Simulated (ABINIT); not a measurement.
## A GW chain in ABINIT: P2Ru (Pnnm)

Aim: the G0W0 gap of P2Ru (Pnnm) on LDA, step by step.

Calculated with ABINIT 10.8.3; LDA and many-body steps on it, plane waves.

## Step 1: The starting structure

It takes space group Pnnm (No. 58, orthorhombic). The conventional cell has a = 5.117 Å, b = 5.891 Å, c = 2.871 Å, α = 90.00°, β = 90.00°, γ = 90.00°. Nearest to P lie 1 P at 2.23 Å and 3 Ru at 2.35 to 2.37 Å. Nearest to Ru lie 6 P at 2.35 to 2.37 Å. Farther neighbours are not listed.

The cell and positions come from the Crystallography Open Database and are kept as given unless a step says otherwise.

## Step 2: Ground state

This step: ABINIT 10.8.3; DFT, LDA, plane waves, norm-conserving pseudopotentials.

The ground-state density comes first.

Input file run.abi:

```
acell 3*1.0 Angstrom
rprim 
  5.116900000000 0.000000000000 0.000000000000
  0.000000000000 5.891500000000 0.000000000000
  0.000000000000 0.000000000000 2.870900000000
ntypat 2
znucl 15 44
natom 6
typat 1 1 1 1 2 2
xred 
  0.161700000000 0.372700000000 0.000000000000
  0.838300000000 0.627300000000 0.000000000000
  0.661700000000 0.127300000000 0.500000000000
  0.338300000000 0.872700000000 0.500000000000
  0.000000000000 -0.000000000000 0.000000000000
  0.500000000000 0.500000000000 0.500000000000
pp_dirpath "pseudos"
pseudos "P.upf, Ru.upf"
ecut 40
ngkpt 4 4 8
nshiftk 1
shiftk 0 0 0
kptopt 1
chksymbreak 0
nband 33
occopt 1
tolvrs 1e-10
nstep 60
prtwf 0
optforces 0
optstress 0
indata_prefix "in"
outdata_prefix "out"
tmpdata_prefix "tmp"
```

Started as:

```
OMP_NUM_THREADS=1 mpirun -n 4 abinit run.abi > log
```

Numbers of over 12 decimals in the logs are rounded to 6 here.

Output:

```text
.Version 10.8.3 of ABINIT. v10.8.2 released Aug 2026.

 Symmetries : space group Pn n m (# 58); Bravais oP (primitive ortho.)
================================================================================
 Values of the parameters that define the memory need of the present run
     intxc =       0    ionmov =       0      iscf =       7    lmnmax =       6
     lnmax =       6     mgfft =      64  mpssoang =       3    mqgrid =    3170
     natom =       6  nloc_mem =       1    nspden =       1   nspinor =       1
    nsppol =       1      nsym =       8    n1xccc =    2501    ntypat =       2
    occopt =       1   xclevel =       1
-    mband =          33        mffmem =           1         mkmem =          12
       mpw =        7082          nfft =      122880          nkpt =          45
================================================================================
  Rough estimation (10% accuracy) of disk space for files :
================================================================================

--------------------------------------------------------------------------------
------------- Echo of variables that govern the present computation ------------
--------------------------------------------------------------------------------
 -outvars: echo values of preprocessed input variables --------
            acell      1.8897261259E+00  1.8897261259E+00  1.8897261259E+00 Bohr

      chksymbreak           0
             ecut      4.00000000E+01 Hartree
-          fftalg         312

              ixc       -1012
              kpt      0.00000000E+00  0.00000000E+00  0.00000000E+00
                       2.50000000E-01  0.00000000E+00  0.00000000E+00
                       5.00000000E-01  0.00000000E+00  0.00000000E+00
                       0.00000000E+00  2.50000000E-01  0.00000000E+00
                       2.50000000E-01  2.50000000E-01  0.00000000E+00
                       5.00000000E-01  2.50000000E-01  0.00000000E+00
                       0.00000000E+00  5.00000000E-01  0.00000000E+00
                       2.50000000E-01  5.00000000E-01  0.00000000E+00
                       5.00000000E-01  5.00000000E-01  0.00000000E+00
   [... 34 further rows ...]
                       2.50000000E-01  5.00000000E-01  5.00000000E-01
                       5.00000000E-01  5.00000000E-01  5.00000000E-01
         kptrlatt        4    0    0      0    4    0      0    0    8
          kptrlen      3.86781585E+01
P           mkmem          12
            natom           6
            nband          33
            ngfft          60      64      32
             nkpt          45
            nstep          60
             nsym           8
           ntypat           2
              occ      2.000000  2.000000  2.000000  2.000000  2.000000  2.000000
                       2.000000  2.000000  2.000000  2.000000  2.000000  2.000000
                       2.000000  2.000000  2.000000  2.000000  2.000000  2.000000
                       2.000000  2.000000  2.000000  2.000000  2.000000  2.000000
                       2.000000  2.000000  0.000000  0.000000  0.000000  0.000000
[...]
optforces           0
        optstress           0
            prtwf           0
            rprim      5.1169000000E+00  0.0000000000E+00  0.0000000000E+00
[...]
spgroup          58

           tolvrs      1.00000000E-10

             xred      1.6170000000E-01  3.7270000000E-01  0.0000000000E+00
[...]
znucl       15.00000   44.00000

================================================================================

 chkinp: Checking input parameters for consistency.

================================================================================
== DATASET  1 ==================================================================
-   mpi_nproc: 4, omp_nthreads: 1 (-1 if OMP is not activated)

--- !DatasetInfo
iteration_state: {dtset: 1, }
dimensions: {natom: 6, nkpt: 45, mband: 33, nsppol: 1, nspinor: 1, nspden: 1, mpw: 7082, }
cutoff_energies: {ecut:  40.0, pawecutdg:  -1.0, }
electrons: {nelect:   5.20000000E+01, charge:   0.00000000E+00, occopt:   1.00000000E+00, tsmear:   1.00000000E-02, }

 Real(R)+Recip(G) space primitive vectors, cartesian coordinates (Bohr,Bohr^-1):
 R(1)=  9.6695396  0.0000000  0.0000000  G(1)=  0.1034175  0.0000000  0.0000000
 R(2)=  0.0000000 11.1333215  0.0000000  G(2)=  0.0000000  0.0898205  0.0000000
 R(3)=  0.0000000  0.0000000  5.4252147  G(3)=  0.0000000  0.0000000  0.1843245
 Unit cell volume ucvol=  5.8404657E+02 bohr^3
 Angles (23,13,12)=  9.00000000E+01  9.00000000E+01  9.00000000E+01 degrees

 getcut: wavevector=  0.0000  0.0000  0.0000  ngfft=  60  64  32
         ecut(hartree)=     40.000   => boxcut(ratio)=   2.01911

--- Pseudopotential description ------------------------------------------------
- P Generated using ONCVPSP code by D. R. Hamann
- 15.00000   5.00000  180309                  znucl, zion, pspdat
12 -1012 2 -1 1298                            pspcod,pspxc,lmax,lloc,mmax
     nproj     2     2     2
  pspatm : epsatm=    7.03163270
         --- l  ekb(1:nproj) -->
[...]
pspatm: atomic psp has been read  and splines computed

- Ru Generated using ONCVPSP code by D. R. Hamann
- 44.00000  16.00000  180309                  znucl, zion, pspdat
12 -1012 2 -1 1548                            pspcod,pspxc,lmax,lloc,mmax
     nproj     2     2     2
  pspatm : epsatm=   20.30498890
         --- l  ekb(1:nproj) -->
[...]
pspatm: atomic psp has been read  and splines computed

   3.57429845E+03                                ecore*ucvol(ha*bohr**3)
--------------------------------------------------------------------------------

_setup2: Arith. and geom. avg. npw (full set) are    7057.367    7057.361

================================================================================

--- !BeginCycle
iteration_state: {dtset: 1, }
solver: {iscf: 7, nstep: 60, nline: 4, wfoptalg: 0, }
tolerances: {tolvrs: 1.00E-10, }

     iter   Etot(hartree)      deltaE(h)  residm     vres2
 ETOT  1  -229.69447762610    -2.297E+02 9.023E-02 1.502E+03
 ETOT  2  -228.20661090500     1.488E+00 6.776E-02 1.113E+04
 ETOT  3  -230.20997366728    -2.003E+00 7.383E-03 1.758E+02
 ETOT  4  -230.24010816391    -3.013E-02 5.804E-03 2.348E+00
 ETOT  5  -230.24037744924    -2.693E-04 1.028E-03 9.686E-01
 ETOT  6  -230.24052638893    -1.489E-04 8.248E-04 2.054E-02
 ETOT  7  -230.24053100110    -4.612E-06 5.496E-04 2.063E-04
 ETOT  8  -230.24053102460    -2.350E-08 1.286E-03 3.393E-05
 ETOT  9  -230.24053102955    -4.948E-09 7.647E-04 4.250E-07
 ETOT 10  -230.24053102962    -6.915E-11 1.466E-03 2.076E-09
 ETOT 11  -230.24053102962    -1.535E-12 6.276E-04 3.100E-10
 ETOT 12  -230.24053102962    -8.527E-13 1.011E-03 4.264E-13

 At SCF step   12       vres2   =  4.26E-13 < tolvrs=  1.00E-10 =>converged.

--- !ResultsGS
iteration_state: {dtset: 1, }
comment   : Summary of ground state results
lattice_vectors:
- [  9.6695396,   0.0000000,   0.0000000, ]
- [  0.0000000,  11.1333215,   0.0000000, ]
- [  0.0000000,   0.0000000,   5.4252147, ]
lattice_lengths: [   9.66954,   11.13332,    5.42521, ]
lattice_angles: [ 90.000,  90.000,  90.000, ] # degrees, (23, 13, 12)
lattice_volume:   5.8404657E+02
convergence: {deltae: -8.527E-13, res2:  4.264E-13, residm:  1.011E-03, diffor:  0.000E+00, }
etotal    :  -2.30240531E+02
entropy   :   0.00000000E+00
fermie    :   3.85960023E-01
cartesian_stress_tensor: null
pressure_GPa: null
xred      :
- [  1.6170E-01,   3.7270E-01,   0.0000E+00,  P]
- [  8.3830E-01,   6.2730E-01,   0.0000E+00,  P]
- [  6.6170E-01,   1.2730E-01,   5.0000E-01,  P]
- [  3.3830E-01,   8.7270E-01,   5.0000E-01,  P]
- [  0.0000E+00,   0.0000E+00,   0.0000E+00, Ru]
- [  5.0000E-01,   5.0000E-01,   5.0000E-01, Ru]
cartesian_forces: null
force_length_stats: {min: null, max: null, mean: null, }

 Integrated electronic density in atomic spheres:
 ------------------------------------------------
 Atom  Sphere_radius  Integrated_density
[...]
================================================================================

 ----iterations are completed or convergence reached----

 Mean square residual over all n,k,spin=   12.066E-07; max=  10.114E-04
 reduced coordinates (array xred) for    6 atoms
[...]
0.838300000000      0.627300000000      0.000000000000
       0.661700000000      0.127300000000      0.500000000000
       0.338300000000      0.872700000000      0.500000000000
       0.000000000000      0.000000000000      0.000000000000
       0.500000000000      0.500000000000      0.500000000000
 rms dE/dt=  0.0000E+00; max dE/dt=  0.0000E+00; dE/dt below (all hartree)
    1       0.000000000000      0.000000000000      0.000000000000
    2       0.000000000000      0.000000000000      0.000000000000
    3       0.000000000000      0.000000000000      0.000000000000
    4       0.000000000000      0.000000000000      0.000000000000
    5       0.000000000000      0.000000000000      0.000000000000
    6       0.000000000000      0.000000000000      0.000000000000

 cartesian coordinates (angstrom) at end:
    1      0.827403     2.195762     0.000000
    2      4.289497     3.695738     0.000000
    3      3.385853     0.749988     1.435450
    4      1.731047     5.141512     1.435450
    5      0.000000     0.000000     0.000000
    6      2.558450     2.945750     1.435450
 length scales=  1.889726125908  1.889726125908  1.889726125908 bohr
              =  1.000000000000  1.000000000000  1.000000000000 angstroms
 prteigrs : about to open file out_EIG
 Fermi (or HOMO) energy (hartree) =   0.38596   Average Vxc (hartree)=  -0.45214
 Eigenvalues (hartree) for nkpt=  45  k points:
 kpt#   1, nband= 33, wtk=  0.00781, kpt=  0.0000  0.0000  0.0000 (reduced coord)
  -2.26663   -2.26661   -1.17258   -1.17244   -1.16671   -1.16667   -1.16095   -1.16069
  -0.12940   -0.05983    0.02919    0.05055    0.14242    0.18296    0.20205    0.23405
   0.24857    0.27797    0.27806    0.30030    0.30917    0.31183    0.34143    0.35529
   0.36643    0.37620    0.44352    0.49904    0.51290    0.53157    0.55938    0.60069
   0.62831
 prteigrs : prtvol=0 or 1, do not print more k-points.

--- !EnergyTerms
iteration_state     : {dtset: 1, }
comment             : Components of total free energy in Hartree
kinetic             :  7.56357490515267E+01
hartree             :  5.42712203066664E+01
xc                  : -4.24696117697193E+01
Ewald energy        : -1.61580760231594E+02
psp_core            :  6.11988601609531E+00
local_psp           : -1.81502982932052E+02
non_local_psp       :  1.92859685294585E+01
total_energy        : -2.30240531029619E+02
total_energy_eV     : -6.26516401932674E+03
band_energy         : -1.53639148957398E+01

== END DATASET(S) ==============================================================
================================================================================

 -outvars: echo values of variables after computation  --------
           etotal     -2.3024053103E+02
            nband          33
             nkpt          45
          spgroup          58
 [... the other variables as echoed above ...]

 Calculation completed.
```

Run time: 2 min. Hardware: 4 MPI ranks of Arm Neoverse V1, shared host; peak memory 0.49 GiB.

This step gave:

| Quantity | Value |
| --- | --- |
| total energy | -6265.1640 eV |
| gap | 0.4607 eV |
| k of the valence top | 0, 0.5, 0.5 |
| k of the conduction bottom | 0, 0, 0.25 |
| least direct gap | 0.9486 eV |

The gap is indirect, with the least direct gap 0.49 eV higher.

[end of part 1 of 3]

[Paths, hosts, dates, memory and timing lines, banners, echoed tables and standing remarks are left out of the program output.]

[Logs are printed without paths, hosts, clocks, repeated set-up lines and the standing remarks that a program may print on its own settings, such as how far it seeks lower states.]

[Runs of the session that timed out or met a known fault of the program may be left out.]

[Hosts, paths, dates, database ids (printed as entryN), source tags and the programs' standing remarks are cut or masked in the printed files.]

[G0W0 gaps are taken among the corrected bands and points alone; a level outside them can change the order at an edge.]

[Where the unnamed code stands beside ABINIT at settings called matched, ABINIT's density can come from a denser mesh and the files from another edition; pairs whose starting gaps differed by over 0.03 eV were left out, so agreement reads better than it is.]
